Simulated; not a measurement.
# Polarisability and absorbance of two-dimensional ZnCl2 (model structure), part 2 of 2

Aim: how much light one layer of ZnCl2 (model structure) absorbs, and at which energies. The cell was made here by substitution or stacking, whether or not such a phase is known.

DFT, PBE, plane-wave PAW, default files, scalar-relativistic, independent-particle optical response without local fields.

So far: Set-up; Relaxation.

### 3. Ground state and bands

First the ground state: is it a metal or has it a gap?

This step: DFT, PBE, plane-wave PAW, default files, scalar-relativistic, ground state.

The cell differs from the one that the last finished run ended in (c 29.223 → 17.710 Å).

The input, input.yaml:

```yaml
crystal:
  lattice:
    - [3.7311383415, 0.0, 0.0]
    - [0.0, 3.7311383415, 0.0]
    - [0.0, 0.0, 17.71]
  atoms:
    - { symbol: Zn, position: [0.0, 0.0, 0.5] }
    - { symbol: Cl, position: [0.5, 0.0, 0.4235775731] }
    - { symbol: Cl, position: [0.0, 0.5, 0.5764224269] }
kpoints:
  mp_grid: { grid: [7, 7, 1] }
  band_path:
    path: [[0.5, 0.5, 0.0], [0.0, 0.0, 0.0], [0.0, 0.5, 0.0], [0.5, 0.5, 0.0]]
    npoints: 20
scf:
  occupations: { method: fermi_dirac, width: 0.05 }
  n_extra_bands: 7
hamiltonian:
  xc: pbe
  pseudopotentials: { kind: paw }
output:
  forces: true
  stress: true
  populations: true
  write_bands: true
  write_density: true
  write_potential: true
  elf: true
  volumetric_format: npy
```

Started as:

```bash
$ dft run input.yaml --threads 4 --pin off --max-ram 8192MiB --backend cpu --events-out ev --progress --plain --runs-dir out
```

Numbers of over 12 decimals in the logs are rounded to 6 here.

Output:

```text
[...]
Crystal: 3 atoms, lattice volume = 246.548 Å³
Basis set: ecut = 420 eV, 4819 PW (Γ), exchange–correlation on 50×50×240 points (8 copies of the dense FFT grid, shifted against one another)
Bands: 20, of which v1, the nominal top of the filled ones, is band 13 counted from 1 (12 counted from 0)
Symmetry: 8 space group operations
[...]
k-points: 10 of 49
[...]
SCF iter   1: F=—  HF=-5481.477671 eV  |F-HF|=—  |Δ(HF+E_count)|=         —  Δρ=3.84e-4  dr2=9.54e-4  ethr=1.77e-3  ⟨swp⟩=7.8  Hψ=1263  notcnv=0  defer=5
[...]
SCF iter   6: F=-5481.478412 eV  HF=-5481.478412 eV  |F-HF|=1.20e-9  |Δ(HF+E_count)|=   3.24e-7  Δρ=4.24e-6  dr2=6.85e-8  ethr=3.85e-10  ⟨swp⟩=14.7  Hψ=1724  notcnv=0
SCF 1 converged in 6 iterations: F = -5481.478412 eV  dr2 = 6.85e-8
[...]
NSCF: frozen V_eff on 61 k-points
WARN: The output density's exchange-correlation potential varies sharply where the density is thin. Do not read a vacuum level from v_tot or v_xc, or from such a field of the output density. On a cell that repeats whose density bears no net charge and no dipole along the vacuum's axis use v_es (v_loc + v_h of the components); under efield.dipole_correction with no amplitude use v_es + v_field, which holds any externa [...]
SCF converged after 6 iterations
Free energy (F): -5481.478412 eV
[...]
Internal energy: -5481.478412 eV  (E = F + TS)
E sigma→0 (E₀):  -5481.478412 eV
Fermi energy:    -2.808997 eV
[...]
--- Forces (eV/Å), atoms counted from 1 ---
  atom   1  Zn    -0.00000000     0.00000000     0.00000000
  atom   2  Cl    -0.00000000     0.00000000    -0.01535851
  atom   3  Cl     0.00000000     0.00000000     0.01535851
  max |Σ_I F_I| component: 2.42e-27 eV/Å
--- Stress (GPa, compression-positive) ---
       -0.008306       0.000000       0.000000
        0.000000      -0.008306       0.000000
        0.000000       0.000000       0.027067
  P = ⅓ Tr σ = 0.0035 GPa (0.035 kbar)
--- Band table (eV; the first three rows and the last of 10) ---
  k-point 0: bands = [... 9 lower, -6.1960, -5.4643, -4.9977, -4.9977, -0.7473, 1.0798, 2.5161, 2.5837, ... 3 higher]
  k-point 1: bands = [... 9 lower, -6.1240, -5.4859, -5.2293, -4.9969, -0.3884, 1.5590, 2.6564, 2.7465, ... 3 higher]
  k-point 2: bands = [... 9 lower, -5.9529, -5.7717, -5.4380, -5.0025, 0.0953, 2.4989, 2.9819, 3.2951, ... 3 higher]
  k-point 9: bands = [... 9 lower, -6.4921, -6.3390, -6.1163, -5.8102, 1.3556, 2.0919, 2.1523, 4.8547, ... 3 higher]
--- Löwdin populations: 3 sites ---
  site symbol       q [e]
     0     Zn     10.6401
     1     Cl      7.5822
     2     Cl      7.5822
  spilling = 0.007514 (of n_electrons = 26.000000)
```

Elapsed: 2 s, on 4 threads of Intel Xeon 6975P-C (Granite Rapids), shared host; peak memory 0.57 GiB; 7.3 s of CPU time.

The column dr2 measures how far the density is from self-consistency, as an energy; F and HF (Harris–Foulkes) agree once it is small.

Numbers from this step:

```
free energy                  : -5481.4784 eV
Fermi energy                 : -2.809 eV
gap by band count            : 4.250 eV
electrons                    : 26
symmetry operations          : 8
gap on the k-mesh            : 4.250 eV
gap on the path              : 4.250 eV
least direct gap on the path : 4.250 eV
```

There is a gap, 4.25 eV on the path, so no carriers' term is needed. The cell is left with forces up to 0.02 eV/Å after its relaxation.

The electronic bands at the labelled points (eV, zero at the Fermi level; v1 is the highest filled band, c1 the lowest empty one):

```tsv
point	v4	v3	v2	v1	c1	c2	c3	c4
M	-3.57	-3.57	-3.46	-3.09	4.15	4.81	4.81	7.69
halfway	-3.79	-3.06	-2.81	-2.54	3.75	5.62	5.92	6.18
Γ	-3.39	-2.65	-2.19	-2.19	2.06	3.89	5.33	5.39
halfway	-3.19	-2.89	-2.59	-2.19	2.81	5.10	5.66	5.94
X	-3.02	-2.97	-2.90	-2.21	3.08	5.98	6.66	7.14
halfway	-3.97	-3.19	-3.03	-2.73	3.98	5.48	5.59	7.24
M	-3.57	-3.57	-3.46	-3.09	4.15	4.81	4.81	7.69
```

Valence density in the ca plane at fractional y = 0.000, with atoms of Zn and Cl within 0.2 Å of it. It is the smooth field of the valence electrons, not physical close to the nuclei.

Ten steps, logarithmic in the rise over the least value, from '0' (0 e/Å³) to '9' (28 e/Å³), each cell a mean:
```
00000000000000000001378510000000000000000000
00000000000000000111233200000000000000000000
00000000000000001233211000000000000000000000
00000000000000002333320000000000000000000000
00000000000000002423320000000000000000000000
00000000000000001334310000000000000000000000
00000000000000000122221100000000000000000000
00000000000000000011255310000000000000000000
00000000000000000001389620000000000000000000
```
Atoms in or near the plane, at fractional coordinates: Zn at (0.50, 0.00), Cl at (0.42, 0.50).

Electrostatic potential energy in the ca plane at fractional y = 0.000, with atoms of Zn and Cl within 0.2 Å of it. With pseudopotentials it is smooth inside the atoms' cores, unlike the true potential.

Ten even steps from '0' (-39 eV) to '9' (3 eV), each cell a mean:
```
99999999999999999998300168999999999999999999
99999999999999999988633589999999999999999999
99999999999999999633678899999999999999999999
99999999999999997100389999999999999999999999
99999999999999997100279999999999999999999999
99999999999999998301488999999999999999999999
99999999999999999866766789999999999999999999
99999999999999999998510379999999999999999999
99999999999999999997200058999999999999999999
```
Atoms in or near the plane, at fractional coordinates: Zn at (0.50, 0.00), Cl at (0.42, 0.50).

### 4. Spectrum

The spectrum is a sum over vertical transitions between filled and empty bands at the fixed density, so many empty bands are needed.

This step: DFT, PBE, plane-wave PAW, default files, scalar-relativistic, independent-particle optical response without local fields.

input.yaml, the sections that differ from step 3:

```yaml
kpoints:
  mp_grid: { grid: [7, 7, 1] }
scf:
  occupations: { method: fixed }
output:
  optics:
    e_range: [0, 20]
    de: 0.05
    sigma: 0.15
    nscf_kmesh: { grid: [14, 14, 1] }
    bands: { spectra_wanted_up_to: 20 }
# crystal, hamiltonian: as in step 3
```

Output:

```text
[...]
Crystal: 3 atoms, lattice volume = 246.548 Å³
Basis set: ecut = 420 eV, 4819 PW (Γ)
Bands: 17, of which v1, the nominal top of the filled ones, is band 13 counted from 1 (12 counted from 0)
Symmetry: 8 space group operations
[...]
k-points: 10 of 49
[...]
SCF iter   1: F=—  HF=-5481.477787 eV  |F-HF|=—  |Δ(HF+E_count)|=         —  Δρ=3.94e-4  dr2=7.12e-4  ethr=1.77e-3  ⟨swp⟩=5.7  Hψ=899  notcnv=0  defer=19
[...]
SCF iter   9: F=-5481.478434 eV  HF=-5481.478434 eV  |F-HF|=8.19e-12  |Δ(HF+E_count)|=  3.09e-11  Δρ=5.04e-8  dr2=4.96e-12  ethr=1.00e-12  ⟨swp⟩=8.0  Hψ=910  notcnv=0
SCF 1 converged in 9 iterations: F = -5481.478434 eV  dr2 = 4.96e-12
[...]
output.optics: what the bands over the 78 summed would add to eps1, eps2 and the energy-loss function is held between a lower and an upper bound (6 Lanczos steps). eps1, eps2 and their loss function (loss_summed_bands) are given on every row as the summed bands alone make them. Along an axis, on a row where the two bounds hold the loss function to about 1 % of the greater of itself and 0.5 % of |1/eps|, its cell (loss_completed) is given, with the completed eps1 and eps2 that it is formed of (a cell that is left empty reads nan in the table and null in the record). The two bounds hold it so along every axis on all 401 rows up to 20.000 eV. [rest of the remark cut]
SCF converged after 9 iterations
Free energy (F): -5481.478434 eV
[...]
Internal energy: -5481.478434 eV  (E = F + TS)
E sigma→0 (E₀):  -5481.478434 eV
Fermi energy:    -4.997071 eV
[...]
--- Band table (eV; the first three rows and the last of 10) ---
  k-point 0: bands = [... 9 lower, -6.1962, -5.4645, -4.9979, -4.9979, -0.7474, 1.0797, 2.5128, 2.5850]
  k-point 1: bands = [... 9 lower, -6.1241, -5.4861, -5.2295, -4.9971, -0.3885, 1.5589, 2.6552, 2.7462]
  k-point 2: bands = [... 9 lower, -5.9530, -5.7719, -5.4382, -5.0027, 0.0952, 2.4992, 2.9820, 3.2942]
  k-point 9: bands = [... 9 lower, -6.4923, -6.3392, -6.1165, -5.8105, 1.3555, 2.0918, 2.1522, 4.8546]
```

Run time: 15 s. Hardware: 4 threads; peak memory 1.1 GiB; 59 s of CPU time.

Numbers from this step:

| Property | Result |
| --- | --- |
| static polarisability along x | 1.058 Å |
| onset (0.5 % absorbance, or the direct gap if higher) | 4.251 eV |
| strongest absorbance peak | 10.66 eV |
| peak absorbance | 15.58 % |
| least direct gap on the mesh | 4.251 eV |
| bands summed | 78 |
| spectra valid up to | 26.52 eV |
| program's estimate of the k-sum error in Im epsilon | 0.04 % |
| electrons in the f-sum | 14.40 |

The absorbance of the free sheet, E ∥ x or y has structure finer than the step of the table below, so its rows give means over 0.5 eV, whole bins alone (the curve runs from 0 to 20 eV). Peaks (eV: height): 6.10: 8.44, 8.50: 11.9, 9.60: 11.6, 10.65: 15.6, 13.15: 8.41.

Absorbance of the free sheet, E ∥ x or y against photon energy; means over each step:

```tsv
photon energy (eV)	absorbance of the free sheet, E ∥ x or y (%)
3.5	0
4.0	0.119
4.5	1.28
5.0	1.51
5.5	1.87
6.0	5.94
6.5	4.51
7.0	3.17
7.5	5.48
8.0	8.47
8.5	11.1
9.0	7.30
9.5	10.5
10.0	9.36
10.5	13.4
11.0	13.0
11.5	9.77
12.0	6.47
12.5	6.69
13.0	8.08
13.5	6.53
14.0	5.16
14.5	4.82
15.0	4.05
15.5	4.05
16.0	3.77
16.5	3.78
17.0	3.83
17.5	4.13
18.0	3.58
18.5	3.45
19.0	3.13
19.5	2.94
```

The Im polarisability per area, E ∥ x or y has structure finer than the step of the table below, so its rows give means over 0.5 eV, whole bins alone (the curve runs from 0 to 20 eV). Peaks (eV: height): 6.10: 2.38, 8.45: 2.50, 9.60: 2.15, 10.65: 2.74, 13.15: 1.10.

Im polarisability per area, E ∥ x or y against photon energy; means over each step:

```tsv
photon energy (eV)	Im polarisability per area, E ∥ x or y (Å)
3.5	0
4.0	0.0449
4.5	0.453
5.0	0.481
5.5	0.542
6.0	1.66
6.5	1.15
7.0	0.735
7.5	1.22
8.0	1.82
8.5	2.33
9.0	1.38
9.5	1.94
10.0	1.63
10.5	2.33
11.0	2.15
11.5	1.49
12.0	0.910
12.5	0.902
13.0	1.06
13.5	0.817
14.0	0.612
14.5	0.550
15.0	0.443
15.5	0.428
16.0	0.384
16.5	0.375
17.0	0.369
17.5	0.387
18.0	0.325
18.5	0.304
19.0	0.268
19.5	0.244
```

Table of Re polarisability per area, E ∥ x or y by photon energy:

photon energy (eV), Re polarisability per area, E ∥ x or y (Å) and a bar from the least value:
```
      0.0       1.06 ##################
      0.5       1.06 ##################
      1.0       1.07 ##################
      1.5       1.10 ###################
      2.0       1.13 ###################
      2.5       1.18 ###################
      3.0       1.25 ####################
      3.5       1.35 #####################
      4.0       1.59 #######################
      4.5       1.63 #######################
      5.0       1.59 #######################
      5.5       1.87 #########################
      6.0       2.42 ##############################
      6.5       0.73 ###############
      7.0       1.22 ####################
      7.5       1.66 #######################
      8.0       1.51 ######################
      8.5       0.62 ###############
      9.0       0.49 #############
      9.5       0.69 ###############
     10.0       0.47 #############
     10.5       0.59 ##############
     11.0      -0.77 ###
     11.5      -1.08 
     12.0      -0.90 ##
     12.5      -0.43 ######
     13.0      -0.55 ####
     13.5      -0.81 ##
     14.0      -0.62 ####
     14.5      -0.64 ####
     15.0      -0.59 ####
     15.5      -0.48 #####
     16.0      -0.45 #####
     16.5      -0.40 ######
     17.0      -0.42 ######
     17.5      -0.35 ######
     18.0      -0.43 ######
     18.5      -0.38 ######
     19.0      -0.38 ######
     19.5      -0.36 ######
     20.0      -0.37 ######
```

### 5. Static response with local fields

Perturbation theory gives the static response with local fields and the functional's kernel, and it needs no empty bands.

This step: DFT, PBE, plane-wave PAW, default files, scalar-relativistic, static field response by perturbation theory with local fields.

input.yaml, the sections that differ from step 4:

```yaml
crystal:
  lattice:
    - [3.7311383415, 0.0, 0.0]
    - [0.0, 3.7311383415, 0.0]
    - [0.0, 0.0, 17.71]
  atoms:
    - { symbol: Zn, position: [0.0, 0.0, 0.5] }
    - { symbol: Cl, position: [0.5, 0.0, 0.4235775731] }
    - { symbol: Cl, position: [0.0, 0.5, 0.5764224269] }
  periodic: [true, true, false]
dielectric: {}
# kpoints, scf, hamiltonian: as in step 4
# output: removed
```

Output:

```text
[...]
Warning: crystal.symmetry: narrowed to the stabiliser of the run's FFT grids — unitary ops 8 → 4. A dielectric: run reduces its k-points by its symmetry operations and, unless it solves one direction alone, fills in the field directions that it does not solve by them, which is exact only for operations that map its FFT grids onto themselves: under any other, a row that it fills in would bear another direction's share of the grids' error, or an atom's Born charges a like atom's. Excluded: 4 operations. The run can therefore solve more perturbations, solve them on more k-points, or both, and cost more. [rest of the remark cut]
[...]
Crystal: 3 atoms, lattice volume = 406.696 Å³
Basis set: ecut = 420 eV, 7961 PW (Γ), exchange–correlation on 50×50×400 points (8 copies of the dense FFT grid, shifted against one another)
Bands: 17, of which v1, the nominal top of the filled ones, is band 13 counted from 1 (12 counted from 0)
Symmetry: 8 space group operations
k-points: 25 of 49 (irreducible under 1 space group operation, time reversal used)
[...]
SCF iter   1: F=—  HF=-5481.477440 eV  |F-HF|=—  |Δ(HF+E_count)|=         —  Δρ=3.18e-4  dr2=6.83e-4  ethr=1.77e-3  ⟨swp⟩=6.4  Hψ=2591  notcnv=0  defer=48
[...]
SCF iter   8: F=-5481.478410 eV  HF=-5481.478410 eV  |F-HF|=5.46e-12  |Δ(HF+E_count)|=   4.98e-9  Δρ=1.27e-7  dr2=4.54e-11  ethr=1.00e-12  ⟨swp⟩=14.3  Hψ=2779  notcnv=0
SCF 1 converged in 8 iterations: F = -5481.478410 eV  dr2 = 4.54e-11
[...]
DFPT response loops at Γ: preconditioner auto → none (the input reference at scf.mixing.eps_inf says where Resta's filter doesn't serve); β = 0.50; Broyden in place of MSR1
── the response to a field inside a basis, on 8×8×1 k-points: an SCF that follows is theirs, and a resumed run solves both again ──
Bands: 14, of which v1, the nominal top of the filled ones, is band 13 counted from 1 (12 counted from 0)
k-points: 16 of 64 (irreducible under 4 space group operations)
[...]
Eigensolver: Dense (16 Hₖ)
SCF iter   1: F=—  HF=-5481.475146 eV  |F-HF|=—  |Δ(HF+E_count)|=         —  Δρ=6.38e-5  dr2=5.30e-6  ethr=1.00e-1
[...]
SCF iter   4: F=-5481.475148 eV  HF=-5481.475148 eV  |F-HF|=5.28e-9  |Δ(HF+E_count)|=   1.53e-6  Δρ=1.48e-6  dr2=5.27e-9  ethr=7.84e-9
SCF 1 converged in 4 iterations: F = -5481.475148 eV  dr2 = 5.27e-9
[...]
SCF converged after 8 iterations
Free energy (F): -5481.478410 eV
[...]
Internal energy: -5481.478410 eV  (E = F + TS)
E sigma→0 (E₀):  -5481.478410 eV
Fermi energy:    -7.814135 eV
[...]
--- Band table (eV; the first three rows and the last of 25) ---
  k-point 0: bands = [... 9 lower, -9.0132, -8.2815, -7.8149, -7.8149, -3.5644, -1.7375 (-1.7375°), -0.2997, -0.2422]
  k-point 1: bands = [... 9 lower, -8.9412, -8.3031, -8.0466, -7.8141, -3.2055, -1.2584 (-1.2584°), -0.1684, -0.0632]
  k-point 2: bands = [... 9 lower, -8.7701, -8.5889, -8.2552, -7.8197, -2.7218, -0.3190 (-0.3190°), 0.1638, 0.4908]
  k-point 24: bands = [... 9 lower, -9.0585, -8.7049, -8.5042, -8.0486, -2.1069, 0.2178 (0.2178°), 0.6216, 1.2191]
  ° read free of the cell's end (the report's vacuum.weakly_bound_levels)
--- Dielectric response (ions clamped): 3 representative field directions + reference, inside a basis on a mesh of 64 k-points (Σ response iterations 15) ---
  ε∞ (high-frequency dielectric tensor):
        1.397265     0.000000     0.000000
        0.000000     1.397265     0.000000
        0.000000     0.000000     1.124442
  α∞ (the layer's polarisability for a field applied outside it; Å, Gaussian; ε∞ is over the cell's 29.214 Å):
        0.923545     0.000000     0.000000
        0.000000     0.923545     0.000000
        0.000000     0.000000     0.289297
  Born effective charges Z* (e; rows j = field, columns β = displacement):
    site 0:
         2.21293    0.00000    0.00000
         0.00000    2.21293    0.00000
         0.00000    0.00000    0.51036
    site 1:
        -1.67038   -0.00000   -0.00000
        -0.00000   -0.54254   -0.00000
        -0.00000   -0.00000   -0.25518
    site 2:
        -0.54254   -0.00000   -0.00000
        -0.00000   -1.67038   -0.00000
        -0.00000   -0.00000   -0.25518
  Z* charge neutrality: 5.925e-4 e pre-enforcement
  solved inside a basis spanned on kpoints, on 8×8×1 k-points, its susceptibility summed on 12×12×1: ε∞ is read to err by 1.6e-3, Z* by 1.3e-2 e (field_mesh: kpoints solves on kpoints); Z* is corrected for what the basis lacks
```

It took 21 s on 4 threads; peak memory 1.4 GiB; 72 s of CPU time.

This step gave:

```
static polarisability along x : 0.9235 Å
```

Polarisability per area with local fields (Å):

```
0.9235 0.0000 0.0000
0.0000 0.9235 0.0000
0.0000 0.0000 0.2893
```

Diagonal elements. Born, by row:

```tsv
atom	Z*xx (e)	Z*yy (e)	Z*zz (e)
Zn1	2.213	2.213	0.51
Cl2	-1.67	-0.543	-0.255
Cl3	-0.543	-1.67	-0.255
```

The principal values of the polarisability per area with local fields are 0.2893, 0.9235 and 0.9235 Å.

### 6. Outcome

- gap on the path: 4.25 eV
- least direct gap on the path: 4.25 eV
- static polarisability along x: 1.06 Å
- onset (0.5 % absorbance, or the direct gap if higher): 4.25 eV
- strongest absorbance peak: 10.7 eV
- peak absorbance: 15.6 %
- static polarisability along x (static response with local fields): 0.923 Å

At this level (PBE, independent particles) the ZnCl2 sheet has a static in-plane polarisability of 1.06 Å (0.92 Å with local fields) and absorbs 0.0 % of green light at normal incidence. The gap on the path is direct, 4.25 eV. In the base run the highest peak of the absorbance is 15.6 % of normally incident light, at 10.66 eV (E ∥ x, up to 20 eV). With local fields and the functional's kernel the static response is 0.923 against 1.06 for independent particles (-13 %). In the base spectrum excitons and phonon-assisted transitions are missing, and so are local fields; PBE gaps are as a rule too small, which pulls the onset down and the polarisability up. In the base run ε includes the program's bounded estimate of what the bands above those summed add. In the base run the cell is 17.7 Å high, and the in-plane polarisability is (ε − 1) times that height over 4π; a run in another cell uses its own height.

[Logs are printed without paths, hosts, clocks, repeated set-up lines and the standing remarks that a program may print on its own settings, such as how far it seeks lower states.]

[Hosts, paths, dates, database ids (printed as entryN), source tags and the programs' standing remarks are cut or masked in the printed files.]
